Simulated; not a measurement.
**BaZnPF: valence-band photoemission**

Aim: the valence spectrum of BaZnPF from He I to hard X-rays, and which orbitals make each feature.

Method: DFT, PBE, plane-wave PAW, default files, scalar-relativistic, in the first sound run; inputs show where later runs differ.

### Step 1. The starting structure

Symmetry: P4/nmm, No. 129, tetragonal system. The conventional cell has a = 4.156 Å, b = 4.156 Å, c = 9.457 Å, α = 90.00°, β = 90.00°, γ = 90.00°. Ba has 4 F at 2.62 Å and 4 P at 3.41 Å nearest. Zn has 4 P at 2.51 Å nearest. Nearest to P lie 4 Zn at 2.51 Å and 4 Ba at 3.41 Å. Nearest to F lie 4 Ba at 2.62 Å. Farther neighbours and most contacts between anions are not listed.

### Step 2. The base run

First the ground state, then the DOS by atom and shell, which the cross sections turn into spectra. The DOS is taken on a denser mesh than the density.

input.yaml reads:

```yaml
crystal:
  lattice:
    - [4.15634, 0.0, 0.0]
    - [0.0, 4.15634, 0.0]
    - [0.0, 0.0, 9.45743]
  atoms:
    - { symbol: Ba, position: [0.0, 0.5, 0.66823] }
    - { symbol: Ba, position: [0.5, 0.0, 0.33177] }
    - { symbol: Zn, position: [0.0, 0.0, 0.0] }
    - { symbol: Zn, position: [0.5, 0.5, 0.0] }
    - { symbol: P, position: [0.5, 0.0, 0.8509] }
    - { symbol: P, position: [0.0, 0.5, 0.1491] }
    - { symbol: F, position: [0.0, 0.0, 0.5] }
    - { symbol: F, position: [0.5, 0.5, 0.5] }
kpoints:
  mp_grid: { grid: [6, 6, 4] }
  band_path:
    path:
      - [[0.0, 0.0, 0.0], [0.0, 0.5, 0.0], [0.5, 0.5, 0.0], [0.0, 0.0, 0.0], [0.0, 0.0, 0.5], [0.0, 0.5, 0.5], [0.5, 0.5, 0.5], [0.0, 0.0, 0.5]]
      - [[0.0, 0.5, 0.0], [0.0, 0.5, 0.5]]
      - [[0.5, 0.5, 0.0], [0.5, 0.5, 0.5]]
    npoints: 10
scf:
  occupations: { method: fermi_dirac, width: 0.02 }
  n_extra_bands: 20
hamiltonian:
  xc: pbe
  pseudopotentials: { kind: paw }
output:
  forces: true
  stress: true
  dos:
    projected: true
    de: 0.05
    e_range: [-30, 12]
    nscf_kmesh: { grid: [10, 10, 6] }
  fatbands: true
```

Command:

```sh
dft run input.yaml --threads 2 --pin off --max-ram 4096MiB --backend cpu --events-out ev --progress --plain --runs-dir out
```

Numbers of over 12 decimals in the logs are rounded to 6 here.

The log of the run:

```text
scf.n_extra_bands = 20 over 34 filled bands (N_el = 68.0): the run solves 54 bands
Engine: dft, x86_64-unknown-linux-gnu
Pseudopotentials: kind: paw
Pseudopotential: Ba, paw, valence charge 10, recommended cutoff 420 eV (normal), Ba.paw
Pseudopotential: Zn, paw, valence charge 12, recommended cutoff 420 eV (normal), Zn.paw
Pseudopotential: P, paw, valence charge 5, recommended cutoff 420 eV (normal), P.paw
Pseudopotential: F, paw, valence charge 7, recommended cutoff 420 eV (normal), F.paw
Functional definition: PBE
  parameter kappa = 0.804
  parameter beta = 0.066725
  exchange = pbe_x(kappa = kappa, mu = beta*pi^2/3)
  correlation = pbe_c(beta = beta)
Crystal: 8 atoms, lattice volume = 163.379 Å³
Basis set: ecut = 420 eV, 3159 PW (Γ), exchange–correlation on 60×60×128 points (8 copies of the dense FFT grid, shifted against one another)
Bands: 54, of which v1, the nominal top of the filled ones, is band 34 counted from 1 (33 counted from 0)
Symmetry: 16 space group operations
Space group: P4/nmm (ITA 129), of the structure as read, at distance tolerance 5.5e-5 Å
k-points: 30 of 144
Non-local potential: Ba, projectors of the file, l = 0: 3, l = 1: 2, l = 2: 2, l = 3: 2
Non-local potential: Zn, projectors of the file, l = 0: 2, l = 1: 2, l = 2: 3, l = 3: 1
Non-local potential: P, projectors of the file, l = 0: 2, l = 1: 2, l = 2: 2
Non-local potential: F, projectors of the file, l = 0: 2, l = 1: 2, l = 2: 1
PAW form: soft (Blöchl's): semilocal exchange-correlation on the pseudo side does not see the compensation charge
PAW one-centre angular grid: Ba, 194 points (default); XC on 64 Gauss nodes
PAW one-centre angular grid: Zn, 590 points (default); XC on 64 Gauss nodes
PAW one-centre angular grid: P, 110 points (default); XC on 64 Gauss nodes
PAW one-centre angular grid: F, 110 points (default); XC on 64 Gauss nodes
Initial density: superposition of atomic densities (neutral atoms: chi_scale 0, normalization atom), corrected by the library's trained network
Initial wavefunctions: pseudopotential atomic-orbital guess
Functional: x = pbe(κ = 0.804, μ = 0.219515), c = pbe(β = 0.066725)
SCF iter   1: F=—  HF=-21674.910372 eV  |F-HF|=—  |Δ(HF+E_count)|=         —  Δρ=1.69e-3  dr2=5.60e-3  ethr=1.77e-3  ⟨swp⟩=9.7  Hψ=10042  notcnv=0  defer=188
preconditioner: auto → Resta (q_TF=auto, 2.357 Å⁻¹)  ε∞=4.2  [insulator: Δε(μ)=0.419 eV  Ē_g=12.507 eV  σ=0.020 eV  W_gap=1.00  n_scr=38 (ndim 8)  ℏωp=22.5 eV  f_vac=0.011  D(μ)=0.00/eV (n_scr^D=0)  ε∞_Penn≈4.2]
SCF iter   2: F=—  HF=-21674.910618 eV  |F-HF|=—  |Δ(HF+E_count)|=   2.46e-4  Δρ=1.10e-3  dr2=2.18e-3  ethr=8.23e-6  ⟨swp⟩=2.7  Hψ=2958  notcnv=0  defer=425
SCF iter   3: F=—  HF=-21674.910610 eV  |F-HF|=—  |Δ(HF+E_count)|=   8.28e-6  Δρ=5.53e-4  dr2=4.68e-4  ethr=3.20e-6  ⟨swp⟩=2.0  Hψ=1958  notcnv=0  defer=425
SCF iter   4: F=—  HF=-21674.910712 eV  |F-HF|=—  |Δ(HF+E_count)|=   1.03e-4  Δρ=2.15e-4  dr2=7.01e-5  ethr=6.89e-7  ⟨swp⟩=2.0  Hψ=1907  notcnv=0  defer=425
SCF iter   5: F=—  HF=-21674.910762 eV  |F-HF|=—  |Δ(HF+E_count)|=   4.95e-5  Δρ=1.06e-4  dr2=1.66e-5  ethr=1.03e-7  ⟨swp⟩=2.0  Hψ=1876  notcnv=0  defer=425
SCF iter   6: F=—  HF=-21674.910762 eV  |F-HF|=—  |Δ(HF+E_count)|=   4.42e-7  Δρ=5.18e-5  dr2=3.79e-6  ethr=2.44e-8  ⟨swp⟩=2.0  Hψ=1857  notcnv=0  defer=425
SCF iter   7: F=—  HF=-21674.910763 eV  |F-HF|=—  |Δ(HF+E_count)|=   8.06e-7  Δρ=1.16e-5  dr2=2.80e-7  ethr=5.58e-9  ⟨swp⟩=2.1  Hψ=2035  notcnv=0  defer=425
SCF iter   8: F=-21674.910763 eV  HF=-21674.910763 eV  |F-HF|=4.72e-9  |Δ(HF+E_count)|=   1.85e-7  Δρ=1.89e-6  dr2=6.25e-9  ethr=1.47e-10  ⟨swp⟩=20.5  Hψ=12477  notcnv=0
SCF 1 converged in 8 iterations: F = -21674.910763 eV  dr2 = 6.25e-9
  greatest PAW one-centre occupation: 0.983 electrons in one spin orbital (limit 2), on the Zn atom at site 3 (counted from 0), in its partial waves of l = 2
NSCF: frozen V_eff on 93 k-points
NSCF: frozen V_eff on 84 k-points
SCF converged after 8 iterations
Free energy (F): -21674.910763 eV
Harris-Foulkes:  -21674.910763 eV  (|F-HF|=4.72e-9)
Internal energy: -21674.910763 eV  (E = F + TS)
E sigma→0 (E₀):  -21674.910763 eV
Entropy (-TS):   -0.000000 eV (-0.000 meV/atom)
Fermi energy:    8.719518 eV
--- Per-component energies (eV) ---
  E_band       = -38.813140
  E_kinetic    = 1155.625571
  E_local      = -5943.761703  (includes V_loc(G=0)·N_el)
  E_nonlocal   = 1553.973747
  E_hartree    = 2455.530945
  E_xc         = -897.097090
  E_vxc        = -706.450735  (∫ρ·V_xc dr)
  E_paw        = -15645.128801  (= ΣΔE_a)
  E_vpaw       = -1009.261904  (= ΣTr[D̂ρ^β])
  E_aug_tail   = 0.003365  (compensation charges beyond the density's cutoff)
  E_ewald      = -4354.056797
  E_smearing   = -0.000000  (= −TS)
  E_closure    = 0.000000  (closes the sum)
  Σ components = -21674.910763   (vs F -21674.910763, Δ=0.00e0)
--- Forces (eV/Å), atoms counted from 1 ---
  atom   1  Ba    -0.00000000     0.00000000     0.14649503
  atom   2  Ba    -0.00000000     0.00000000    -0.14649503
  atom   3  Zn     0.00000000     0.00000000     0.00000000
  atom   4  Zn    -0.00000000     0.00000000     0.00000000
  atom   5  P      0.00000000     0.00000000    -0.03703450
  atom   6  P      0.00000000     0.00000000     0.03703450
  atom   7  F      0.00000000     0.00000000     0.00000000
  atom   8  F      0.00000000     0.00000000     0.00000000
  max |Σ_I F_I| component: 7.63e-17 eV/Å
--- Stress (GPa, compression-positive) ---
        0.909240       0.000000       0.000000
        0.000000       0.909240       0.000000
        0.000000       0.000000       1.039894
  P = ⅓ Tr σ = 0.9528 GPa (9.528 kbar)
--- Band table (eV; the first three rows and the last of 30) ---
  k-point 0: bands = [... 30 lower, 6.2979, 7.9431, 8.4818, 8.4818, 8.9215, 10.1198, 10.7938, 10.9158, ... 16 higher]
  k-point 1: bands = [... 30 lower, 6.2971, 7.8136, 8.4788, 8.4788, 8.9705, 10.1756, 10.5446, 11.1945, ... 16 higher]
  k-point 2: bands = [... 30 lower, 6.2963, 7.6868, 8.4759, 8.4759, 9.0273, 10.2553, 10.3424, 11.4956, ... 16 higher]
  k-point 29: bands = [... 30 lower, 6.0847, 6.0847, 6.0952, 6.0952, 11.1977, 11.1977, 11.7686, 11.7686, ... 16 higher]
```

Wall time 53 s (2 threads of AMD EPYC 7R43, shared host); peak memory 0.7 GiB; 1.8 min of CPU time.

The column dr2 measures how far the density is from self-consistency, as an energy; F and HF (Harris–Foulkes) agree once it is small.

Numbers from this step:

```
free energy                                    : -21674.9108 eV
Fermi energy                                   : 8.720 eV
gap by band count                              : 0.4397 eV
symmetry operations                            : 16
pressure                                       : 0.9528 GPa
zero of energy                                 : Fermi level
share of occupied states in no projected shell : 0.0152 of the occupied states in the window
DOS at the Fermi level                         : 0 states/eV/cell
gap on the path                                : 0.44 eV
```

Electronic bands along the path, in eV, zero at the Fermi level; v1 is the highest filled band, c1 the lowest empty one:

```csv
point,v4,v3,v2,v1,c1,c2,c3,c4
Γ,-2.42,-0.78,-0.24,-0.24,0.20,1.40,2.07,2.19
halfway,-2.02,-1.47,-0.76,-0.47,1.25,2.34,2.54,3.23
X,-1.23,-1.23,-1.16,-1.16,1.80,1.80,2.74,2.74
halfway,-2.45,-2.45,-1.72,-1.72,2.46,2.46,3.10,3.10
M,-2.70,-2.70,-2.57,-2.57,2.34,2.34,2.95,2.95
halfway,-3.18,-1.73,-1.45,-1.08,2.50,2.81,3.17,3.19
Γ,-2.42,-0.78,-0.24,-0.24,0.20,1.40,2.07,2.19
halfway,-2.42,-0.91,-0.24,-0.24,0.25,1.45,1.82,2.47
Z,-2.43,-1.03,-0.25,-0.25,0.30,1.53,1.62,2.77
halfway,-2.00,-1.32,-0.73,-0.49,1.30,2.29,2.44,3.66
R,-1.21,-1.21,-1.15,-1.15,1.90,1.90,2.71,2.71
halfway,-2.45,-2.45,-1.78,-1.78,2.69,2.69,3.10,3.10
A,-2.64,-2.64,-2.63,-2.63,2.48,2.48,3.05,3.05
halfway,-3.22,-1.72,-1.43,-1.04,2.61,3.01,3.23,3.68
Z,-2.43,-1.03,-0.25,-0.25,0.30,1.53,1.62,2.77
jump to X,-1.23,-1.23,-1.16,-1.16,1.80,1.80,2.74,2.74
halfway,-1.22,-1.22,-1.15,-1.15,1.84,1.84,2.74,2.74
R,-1.21,-1.21,-1.15,-1.15,1.90,1.90,2.71,2.71
jump to M,-2.70,-2.70,-2.57,-2.57,2.34,2.34,2.95,2.95
halfway,-2.67,-2.67,-2.60,-2.60,2.40,2.40,3.00,3.00
A,-2.64,-2.64,-2.63,-2.63,2.48,2.48,3.05,3.05
```

Of the projections kept (Ba s, Ba p, Zn s, Zn d, P s, P p, F p, not projected), the largest for each band there; the rest of the weight can lie on other orbitals:

```csv
point,v4,v3,v2,v1,c1,c2,c3,c4
Γ,P p 0.85,P p 0.78,P p 0.91,P p 0.91,Zn s 0.78,not projected 0.84,not projected 0.98,Ba s 0.37
X,P p 0.84,P p 0.84,P p 0.88,P p 0.88,Zn s 0.38,Zn s 0.38,not projected 0.94,not projected 0.94
M,P p 0.85,P p 0.85,P p 0.87,P p 0.87,not projected 0.54,not projected 0.54,not projected 0.45,not projected 0.45
Γ,P p 0.85,P p 0.78,P p 0.91,P p 0.91,Zn s 0.78,not projected 0.84,not projected 0.98,Ba s 0.37
Z,P p 0.84,P p 0.73,P p 0.91,P p 0.91,Zn s 0.83,not projected 0.92,not projected 1.00,P s 0.31
R,P p 0.88,P p 0.88,P p 0.88,P p 0.88,Zn s 0.37,Zn s 0.37,not projected 0.82,not projected 0.82
```

The DOS has structure finer than the step of the table below, so its rows give means over 2 eV, whole bins alone (the curve runs from -29.0 to 7.28 eV). Peaks (eV: height): total -27.3: 25.2, -23.8: 27.5, -7.1: 38.4, -6.9: 43.5; Zn 3d -7.1: 36.8, -6.9: 42.6; F 2p -5.5: 15.8, -5.1: 10.00, -4.8: 14.6; Ba 5p -12.9: 20.0, -12.6: 21.1; P 3p -4.5: 4.09, -3.8: 1.60, -1.5: 4.59, 3.1: 1.91.

* holds the states left over by the projection beside any projected weight of its own. DOS against E, zero at the Fermi level; means over each step; 7 of 12 lines; values in states/eV/cell:

```csv
E (eV),total,Zn 3d,F 2p,Ba 5p,P 3p,P 3s,Zn 4s
-28,2.00,8.0e-5,0.0118,3.8e-4,0.0147,5.9e-4,0.00213
-26,0,0,0,0,0,0,0
-24,2.00,0,4.6e-4,0.0258,9.5e-4,5.9e-4,7.7e-4
-22,0,0,0,0,0,0,0
-20,0,0,0,0,0,0,0
-18,0,0,0,0,0,0,0
-16,0,0,0,0,0,0,0
-14,0.337,2.4e-4,0.0151,0.296,0.00419,0.0113,0.00447
-12,5.67,0.00315,0.164,5.28,0.0553,0.0716,0.0334
-10,1.99,0.188,0.00873,0.00777,0.0486,1.33,0.227
-8,5.55,5.27,0.00860,0,0.157,0.0250,0.0587
-6,9.19,4.25,4.25,0,0.139,0.124,0.0534
-4,3.33,0.130,1.34,0,1.05,0.214,0.439
-2,3.07,0.0930,0.0296,0,2.56,0.0100,0.0334
0,0.926,0.0347,0.00618,0,0.751,0.00435,0.0416
2,2.74,0.00869,0.0173,0,0.337,0.0946,0.520
4,5.21,0.00790,0.0351,0,0.290,0.0593,0.243
6,7.04,0.00434,0.0419,0,0.268,0.0334,0.161
```

Sums over each group's atoms; a table of it gives point samples, which can step over narrow peaks. Table of DOS of the group by E, zero at the Fermi level; 7 of 10 lines; values in states/eV:

```csv
E (eV),Zn3: Zn 3d,F7: F 2p,Ba1: Ba 5p,P5: P 3p,P5: P 3s,Zn3: Zn 4s,Ba1: Ba 6p
-25,0,0,0,0,0,0,0
-24,0,2.8e-4,0.0573,6.5e-4,9.0e-5,1.4e-4,0
-23,0,0,0,0,0,0,0
-22,0,0,0,0,0,0,0
-21,0,0,0,0,0,0,0
-20,0,0,0,0,0,0,0
-19,0,0,0,0,0,0,0
-18,0,0,0,0,0,0,0
-17,0,0,0,0,0,0,0
-16,0,0,0,0,0,0,0
-15,0,0,0,0,0,0,0
-14,0,0,0,0,0,0,0
-13,0.00925,0.520,12.7,0.150,0.437,0.166,0
-12,0,0,0,0,0,0,0
-11,0.00420,0.00243,0.0888,0.0194,0.179,0.128,0
-10,0.530,0.0135,0,0.0994,3.65,0.376,0.160
-9,0,0,0,0,0,0,0
-8,0,0,0,0,0,0,0
-7,35.0,0.0491,0,0.599,0.129,0.230,0.0340
-6,0,0,0,0,0,0,0
-5,0.0363,6.47,0,0.151,0.0209,0.0549,0.139
-4,0.115,0.0669,0,1.10,0.374,0.427,0.0300
-3,0.0290,0.0352,0,1.44,0.00567,0.0673,0.0413
-2,0.0818,0.0238,0,2.32,0.00874,0.0295,0.0285
-1,0.132,0.0217,0,3.06,0.0163,0.00751,0.0272
0,5.4e-4,4.7e-5,0,0.0108,0,0,8.6e-5
1,0.00182,7.4e-4,0,0.0255,0.00224,0.160,2.0e-4
2,0.00779,0.00732,0,0.211,0.0709,0.452,0.00422
3,0.0181,0.0419,0,1.12,0.136,1.38,0.0303
4,0.00624,0.0284,0,0.160,0.0347,0.0933,0.00501
5,0.00548,0.0351,0,0.224,0.0574,0.106,0.00865
6,0.00361,0.0445,0,0.200,0.0240,0.123,0.00705
7,0.00282,0.0322,0,0.275,0.0146,0.148,0.00393
```

This run's widths, added to any smearing of the DOS itself: Gaussian 0.6 eV, Lorentzian 0.05 eV plus 0.03 an eV of depth. The intensity by binding energy, zero at the Fermi level; values in % of the maximum within 13 eV:

```csv
binding energy (eV),21.2 eV,150 eV,1486.7 eV,5414.7 eV
-1,0.200,0.115,0.158,0.0939
0,0.871,0.339,0.424,0.174
1,9.35,2.92,3.61,1.12
2,8.26,2.50,3.14,1.06
3,5.03,1.56,2.04,0.961
4,9.95,3.50,5.59,4.03
5,80.4,15.7,7.47,2.69
6,35.2,12.4,8.96,1.98
7,38.6,99.0,99.1,16.0
8,3.82,8.53,8.91,1.97
9,1.04,1.72,2.99,1.89
10,2.64,4.04,13.3,11.2
11,0.750,1.01,5.45,6.18
12,-,1.33,22.9,32.1
13,-,2.79,52.8,74.5
14,-,0.348,4.53,6.24
15,-,0.167,1.41,1.86
16,-,0.120,0.766,0.964
17,-,0.100,0.535,0.643
18,-,0.0937,0.448,0.512
19,-,0.0986,0.442,0.477
20,-,0.120,0.516,0.520
21,-,0.178,0.744,0.683
22,-,0.371,1.49,1.20
23,-,1.64,6.23,4.29
24,-,5.32,20.0,13.2
25,-,0.900,3.93,3.60
26,-,0.434,3.39,5.42
27,-,1.20,15.0,28.7
28,-,0.792,9.88,18.9
29,-,0.187,1.99,3.64
```

Maxima picked by a test of local sharpness, so broad peaks and shoulders can be missing; peaks within 0.45 eV of a curve's cut are left out. Valence peaks, by row:

```csv
photon energy (eV),binding energy (eV),height (% of the maximum within 13 eV),main shell,its share (%)
21.2,7,38.89,Zn 3d,91.18
21.2,5.4,100,F 2p,98.01
21.2,1.4,10.29,P 3p,87.66
150,23.85,5.741,F 2s,98.8
150,9.9,4.147,Zn 3d,58.53
150,7.05,100,Zn 3d,99.17
150,5.4,19.56,F 2p,86.83
1487,27.4,20.1,Ba 5s,96.41
1487,23.85,21.53,F 2s,96.26
1487,12.65,70.74,Ba 5p,97.59
1487,9.95,13.41,P 3s,70.11
1487,7.05,100,Zn 3d,97.93
1487,5.5,8.546,F 2p,56.98
1487,4.5,7.893,Zn 3d,25.09
5415,27.4,38.68,Ba 5s,98.67
5415,23.85,14.11,F 2s,90.28
5415,12.65,100,Ba 5p,98.75
5415,10,11.27,P 3s,75.63
5415,7,16.11,Zn 3d,87.47
5415,4.4,5.147,Zn 4s,52.78
```

The intensity has structure finer than the step of the table below, so its rows give means over 2 eV, whole bins alone (the curve runs from -29.0 to 1.38 eV). Peaks (eV: height): Zn L-alpha -7.0: 99.9; P K-beta -4.3: 48.2, -1.4: 100.0; P K-beta, E along x -4.4: 50.8, -1.6: 90.4; P K-beta, E along y -4.4: 50.8, -1.6: 90.4; P K-beta, E along z -4.0: 48.2, -1.1: 127.

Shapes are the site's partial DOS without matrix elements, which overweights lines from ligand s bands. Table of intensity by emission energy less the core level's binding energy, zero at the Fermi level; means over each step; 7 of 10 lines; values in % of the unpolarised maximum:

```csv
emission energy less the core level's binding energy (eV),Zn L-alpha,P K-beta,"P K-beta, E along x","P K-beta, E along y","P K-beta, E along z","P L2,3",F K
-28,0.0542,0.353,0.388,0.388,0.283,0.0347,0.0996
-26,0.0660,0.213,0.233,0.233,0.175,0.0324,0.0559
-24,0.0825,0.128,0.133,0.133,0.119,0.0516,0.0341
-22,0.106,0.117,0.119,0.119,0.114,0.0488,0.0353
-20,0.142,0.140,0.141,0.141,0.137,0.0683,0.0453
-18,0.200,0.186,0.188,0.188,0.182,0.110,0.0648
-16,0.302,0.286,0.293,0.293,0.273,0.215,0.112
-14,0.519,0.962,1.04,1.04,0.800,1.44,0.691
-12,1.13,2.01,2.11,2.11,1.83,4.72,1.53
-10,4.04,2.26,1.31,1.31,4.14,44.2,0.520
-8,37.1,5.65,6.72,6.72,3.50,3.22,1.42
-6,34.3,10.6,11.8,11.8,8.34,4.66,44.0
-4,3.66,38.9,40.1,40.1,36.7,7.91,18.5
-2,1.64,81.1,79.7,79.7,83.8,0.602,1.16
0,0.793,30.9,27.9,27.9,36.9,0.247,0.374
```

Window up to 7.3 eV. Shell moments, by row:

```csv
element,shell,occupied states an atom,centre of occupied part (eV),rms width of occupied part (eV),centre up to the window's top (eV),rms width up to the window's top (eV)
Ba,5s,1.904,-27.38,0.06608,-27.38,0.06608
Ba,6s,0.4353,-11.83,8.98,-0.1892,9.059
Ba,5p,5.607,-12.73,0.7925,-12.73,0.7925
Ba,6p,0.3629,-6.312,2.806,-5.669,3.722
Zn,4s,0.854,-6.587,3.264,-1.308,5.518
Zn,3d,9.972,-6.98,0.8439,-6.957,0.9799
P,3s,1.789,-9.146,2.339,-7.934,4.359
P,3p,4.773,-2.784,2.532,-1.657,3.502
F,2s,1.947,-23.63,1.881,-23.07,4.369
F,2p,5.831,-5.543,1.7,-5.371,2.149
Zn,4p*,0.5177,-3.288,2.123,4.723,2.222
```

Table of broadened DOS, unweighted empty DOS by E, zero at the Fermi level; read off at these points:

```csv
E (eV),"broadened DOS, unweighted empty DOS (states/eV/cell)"
-0.93,0
-0.72,0
-0.53,5.3e-5
-0.33,6.1e-4
-0.12,0.00432
-0.03,0.00965
0.07,0.0193
0.28,0.0566
0.47,0.117
0.68,0.188
0.88,0.261
1.18,0.404
1.38,0.583
1.57,0.889
1.77,1.38
1.98,2.23
2.17,3.60
2.38,5.05
2.58,5.63
2.77,5.38
2.98,5.21
3.17,5.09
3.38,4.81
3.58,4.63
3.77,4.51
3.98,4.46
4.17,4.79
4.38,5.47
4.58,5.96
4.88,6.14
5.08,6.51
5.28,6.97
5.47,7.22
5.58,7.25
5.67,7.21
5.88,6.92
6.08,6.69
6.28,6.85
6.47,7.08
6.67,7.07
```

Recipe: projected DOS times atomic cross section and asymmetry factor (unpolarised light, 90° from the beam), occupied states only, Fermi edge at 300 K, a Lorentzian width of 0.05 eV growing by 0.03 eV per eV of binding energy, and a resolution of 0.6 eV. Curves are cut 10 eV under the photon energy, above any shell that the free atom's threshold puts out of reach, or at the lower edge of the window: 11.2 eV at 21.2 eV, 29.1 eV at 150 eV, 29.1 eV at 1486.7 eV and 29.1 eV at 5414.7 eV. A star in tables and legends marks shells that hold the states left over by the projection (1.5 % of the filled ones), a stand-in for orbitals that the files don't project on. Matrix elements of the solid and inelastic losses aren't modelled, nor non-dipole terms, which matter above 3 keV.

How the area divides among the shells (%):

```csv
shell,21.2 eV,150 eV,1486.7 eV,5414.7 eV
Ba 5s,0.0,1.4,10.4,24.6
Ba 5p,0.0,2.1,29.5,50.6
Zn 4s,0.1,0.2,1.4,2.5
Zn 3d,20.2,70.6,37.0,6.4
P 3s,1.0,1.7,5.4,5.9
P 3p,13.5,4.0,2.6,0.8
F 2s,0.0,5.6,10.9,8.0
F 2p,64.5,14.4,2.3,0.4
```

Cross sections used, in Mb an electron:

```csv
shell,21.2 eV,150 eV,1486.7 eV,5414.7 eV
Ba 5s,-,0.044,0.0014,1.3e-4
Ba 5p,-,0.029,0.0014,9.2e-5
Zn 4s,0.018,0.016,4.0e-4,2.8e-5
Zn 3d,0.39,0.51,0.0011,8.0e-6
P 3s,0.075,0.054,7.5e-4,3.1e-5
P 3p,0.40,0.052,1.6e-4,2.0e-6
F 2s,-,0.17,0.0014,4.0e-5
F 2p,2.0,0.16,1.3e-4,1.0e-6
```

At this level the gap is 0.44 eV on the path.

[end of part 1 of 4]

[Logs are printed without paths, hosts, clocks, repeated set-up lines and the standing remarks that a program may print on its own settings, such as how far it seeks lower states.]

[Hosts, paths, dates, database ids (printed as entryN), source tags and the programs' standing remarks are cut or masked in the printed files.]

[Maps of the electrostatic potential energy from the program leave out the sawtooth potential of an applied field or a dipole correction, so their vacuum need not be flat; work functions include it.]

[Peak lists hold at most the 14 tallest peaks of each spectrum; further lines can be left out.]
